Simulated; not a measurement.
# Angle-resolved view of the (001) face of SnS2 (6-atom slab), part 4 of 4

Wanted: the bands by layer, the work function or ionisation potential, and valence spectra of the (001) face of SnS2 (6-atom slab).

DFT, PBE, plane-wave PAW, default files, scalar-relativistic (the session's first sound run).

So far. Step 4 (Bands by layer): The largest force component on a free atom is 0.019 eV/Å, so the atoms are at rest for these settings too. Step 5 (With spin–orbit coupling): On this path the gap is indirect, 1.45 eV, with the valence top between Γ and M and the conduction bottom at M. The least direct gap is 1.71 eV.

### 7. Density and potential on the grid

System of this step: SnS2. The cell holds 6 atoms: 4 S and 2 Sn. Its edges and angles: a = 3.639 Å, b = 3.639 Å, c = 21.802 Å, α = 90.0°, β = 90.0°, γ = 120.0°. It derives from SnS2. How the cell was made: stoichiometric; both faces alike. Regions: L1, 1 atom (1 S); L2, 1 atom (1 Sn); L3, 1 atom (1 S); rest, 3 atoms (2 S and 1 Sn). Vacuum lies along c.

The density, the localisation function and the potential are written on the grid, to look at the bonding.

Contents of input.yaml:

```yaml
crystal:
  lattice:
    - [3.639, 0.0, 0.0]
    - [-1.8195, 3.1514664444, 0.0]
    - [0.0, 0.0, 21.802]
  atoms:
    - { symbol: S, position: [0.6666666667, 0.3333333333, 0.7048883799] }
    - { symbol: Sn, position: [0.0, 0.0, 0.6361686061] }
    - { symbol: S, position: [0.3333333333, 0.6666666667, 0.567287405] }
    - { symbol: S, position: [0.6666666667, 0.3333333333, 0.432712595] }
    - { symbol: Sn, position: [0.0, 0.0, 0.3638313939] }
    - { symbol: S, position: [0.3333333333, 0.6666666667, 0.2951116201] }
kpoints:
  mp_grid: { grid: [12, 12, 1] }
scf:
  occupations: { method: fermi_dirac, width: 0.02 }
  n_extra_bands: 8
hamiltonian:
  xc: pbe
  pseudopotentials: { kind: paw }
output:
  forces: true
  write_density: true
  write_potential: true
  elf: true
  volumetric_format: npy
```

The run is started by

```console
> dft run input.yaml --threads 2 --pin off --max-ram 4096MiB --backend cpu --events-out ev --progress --plain --runs-dir out
```

Numbers of over 12 decimals in the logs are rounded to 6 here.

The program printed:

```text
[...]
Crystal: 6 atoms, lattice volume = 250.029 Å³
Basis set: ecut = 420 eV, 4789 PW (Γ), exchange–correlation on 50×50×300 points (8 copies of the dense FFT grid, shifted against one another)
Bands: 34, of which v1, the nominal top of the filled ones, is band 26 counted from 1 (25 counted from 0)
Symmetry: 12 space group operations
[...]
k-points: 19 of 144
[...]
SCF iter   1: F=—  HF=-15658.878136 eV  |F-HF|=—  |Δ(HF+E_count)|=         —  Δρ=1.16e-3  dr2=1.57e-2  ethr=1.77e-3  ⟨swp⟩=9.8  Hψ=3854  notcnv=0  defer=2
[...]
SCF iter   7: F=-15658.875261 eV  HF=-15658.875261 eV  |F-HF|=1.64e-8  |Δ(HF+E_count)|=   3.14e-8  Δρ=3.23e-6  dr2=5.56e-8  ethr=1.92e-10  ⟨swp⟩=17.9  Hψ=5704  notcnv=0
SCF 1 converged in 7 iterations: F = -15658.875261 eV  dr2 = 5.56e-8
[...]
SCF converged after 7 iterations
Free energy (F): -15658.875261 eV
[...]
Internal energy: -15658.875261 eV  (E = F + TS)
E sigma→0 (E₀):  -15658.875261 eV
Fermi energy:    1.187793 eV
[...]
--- Forces (eV/Å), atoms counted from 1 ---
  atom   1  S      0.00000000    -0.00000000     0.01872110
  atom   2  Sn    -0.00000000     0.00000000     0.00567225
  atom   3  S      0.00000000     0.00000000     0.12689852
  atom   4  S      0.00000000    -0.00000000    -0.12689852
  atom   5  Sn    -0.00000000    -0.00000000    -0.00567225
  atom   6  S      0.00000000     0.00000000    -0.01872110
  max |Σ_I F_I| component: 6.94e-18 eV/Å
--- Band table (eV; the first three rows and the last of 19) ---
  k-point 0: bands = [... 22 lower, 0.2976, 0.2976, 0.3664, 0.3664, 2.6967, 3.3244, 4.3157, 4.3396, ... 4 higher]
  k-point 1: bands = [... 22 lower, 0.0363, 0.1226, 0.3515, 0.4313, 3.0629, 3.4604, 4.7098, 4.7506, ... 4 higher]
  k-point 2: bands = [... 22 lower, -0.5969, 0.1067, 0.3410, 0.4502, 3.3054, 3.4810, 5.0841, 5.3135, ... 4 higher]
  k-point 18: bands = [... 22 lower, -0.6115, -0.6115, -0.0840, -0.0840, 2.7160, 3.2274, 6.0560, 6.0560, ... 4 higher]
```

Run time: 5.9 s. Hardware: 2 threads of Intel Xeon Platinum 8259CL at 2.50GHz (Skylake/Cascade Lake), shared host; peak memory 0.6 GiB.

This step gave:

```
free energy                                                         : -15658.8753 eV
Fermi energy                                                        : 1.188 eV
symmetry operations                                                 : 12
gap on the k-mesh                                                   : 1.454 eV
ionisation potential, upper face                                    : 6.661 eV
upper vacuum level less the lowest empty level (Kohn–Sham affinity) : 5.207 eV
ionisation potential, lower face                                    : 6.661 eV
```

ELF in the ca plane at fractional y = 0.000, with atoms of Sn within 0.2 Å of it. It is the smooth field of the valence electrons, not physical close to the nuclei.

Ten even steps from '0' (0.00) to '9' (0.76), each cell a mean:
```
00000000000000000123200132100000001231002321
00000000000000011233322233321000123332223332
00000000000000245665333346664101366643333566
00000000000002478997532368997202699864235799
00000000000013689998521379998302899973125899
00000000000013589998522369997202799974225899
00000000000001357887432357875101578753234688
00000000000000123454333334432000234433333454
00000000000000000123210233210000012232012321
00000000000000000023200032100000001230002321
```
Columns run along c (16.0 Å, from fractional 0.00 to 0.73 of the cell), rows up along a (3.6 Å). Atoms in or near the plane, at fractional coordinates: Sn at (0.64, 0.00), Sn at (0.36, 0.00).

Valence density in the ca plane at fractional y = 0.000, with atoms of Sn within 0.2 Å of it. It is the smooth field of the valence electrons, not physical close to the nuclei.

Ten steps, logarithmic in the rise over the least value, from '0' (0 e/Å³) to '9' (14 e/Å³), each cell a mean:
```
00000000000000000013689742100000001247986310
00000000000000000112456532100000001235664211
00000000000000001122233222110000011222332221
00000000000000001222211122221000122221112222
00000000000000011222111122221000122221111222
00000000000000011222211122221000122221112222
00000000000000001122222222211000112222222222
00000000000000000112344422110000011223443211
00000000000000000012578642100000001236875210
00000000000000000013699852100000001248996310
```
Columns run along c (16.0 Å, from fractional 0.00 to 0.73 of the cell), rows up along a (3.6 Å). Atoms in or near the plane, at fractional coordinates: Sn at (0.64, 0.00), Sn at (0.36, 0.00).

Electrostatic potential energy in the ca plane at fractional y = 0.000, with atoms of Sn within 0.2 Å of it. With pseudopotentials it is smooth inside the atoms' cores, unlike the true potential.

Values in eV, 6 rows by 16 columns, each cell a mean:
```
  7   7   7   7   7   6   3  -8  -5  -1   6   6   2  -8  -6   0
  7   7   7   7   7   6   3  -6  -8   2   6   6   3  -6  -8   2
  7   7   7   7   7   6   1   2   2   0   5   5   1   2   2   0
  7   7   7   7   7   6   1   1   0   1   5   6   1   1   1   1
  7   7   7   7   7   6   3  -9 -11   2   6   6   3  -9 -11   2
  7   7   7   7   7   6   2  -6  -2  -2   6   6   2  -6  -2  -1
```
Columns run along c (16.0 Å, from fractional 0.00 to 0.73 of the cell; values clipped at the 3rd and 97th percentile), rows up along a (3.6 Å). Atoms in or near the plane, at fractional coordinates: Sn at (0.64, 0.00), Sn at (0.36, 0.00).

### 8. Outcome

- ionisation potential: 6.66 eV
- electron affinity (Kohn–Sham): 5.21 eV
- S core shifts among the listed atoms, from the last listed one: +0.00 to +0.01 eV

In words: The valence top of the (001) face of SnS2 (6-atom slab) lies 6.66 eV below the vacuum and the lowest empty level 5.21 eV without spin–orbit coupling (6.66 and 5.20 eV with it). The gap on the path is indirect, from a point between Γ and M to M; with spin–orbit coupling it is indirect, from a point between Γ and M to M, 1.45 eV. These regions are too coarse for a count of the upper face's surface states. Core shifts: S +0.00 to +0.01 eV. At 1486.7 eV the valence spectrum has its highest listed peaks within 13 eV at 0.5 eV (S 3p), 0.9 eV (S 3p), 2.4 eV (S 3p), 6.7 eV (Sn 5s) and 11.2 eV (S 3s), and the deeper Sn 4d line at 20.8 eV is higher still (without the spin–orbit splitting that a measurement shows). The shell named is the one with most of the intensity, cross sections included, not always the one with most states there. In the main run, from 1486.7 eV towards hard X-rays the S 3s share grows by 14 points, as its cross section falls more slowly with photon energy than those of the shells it gains on. With spin-orbit coupling on, the ionisation potential stays within 0.02 eV. Semilocal functionals put filled localised shells such as Sn 4d too near the top of the filled states. The slab's own atoms span 8.9 Å, so bulk bands appear as a few quantum-well levels, and states of the two faces can mix. The affinity uses the Kohn–Sham gap, which is too small, so the true affinity is lower and the true ionisation potential usually higher.

[Logs are printed without paths, hosts, clocks, repeated set-up lines and the standing remarks that a program may print on its own settings, such as how far it seeks lower states.]

[Hosts, paths, dates, database ids (printed as entryN), source tags and the programs' standing remarks are cut or masked in the printed files.]

[Maps of the electrostatic potential energy from the program leave out the sawtooth potential of an applied field or a dipole correction, so their vacuum need not be flat; work functions include it.]
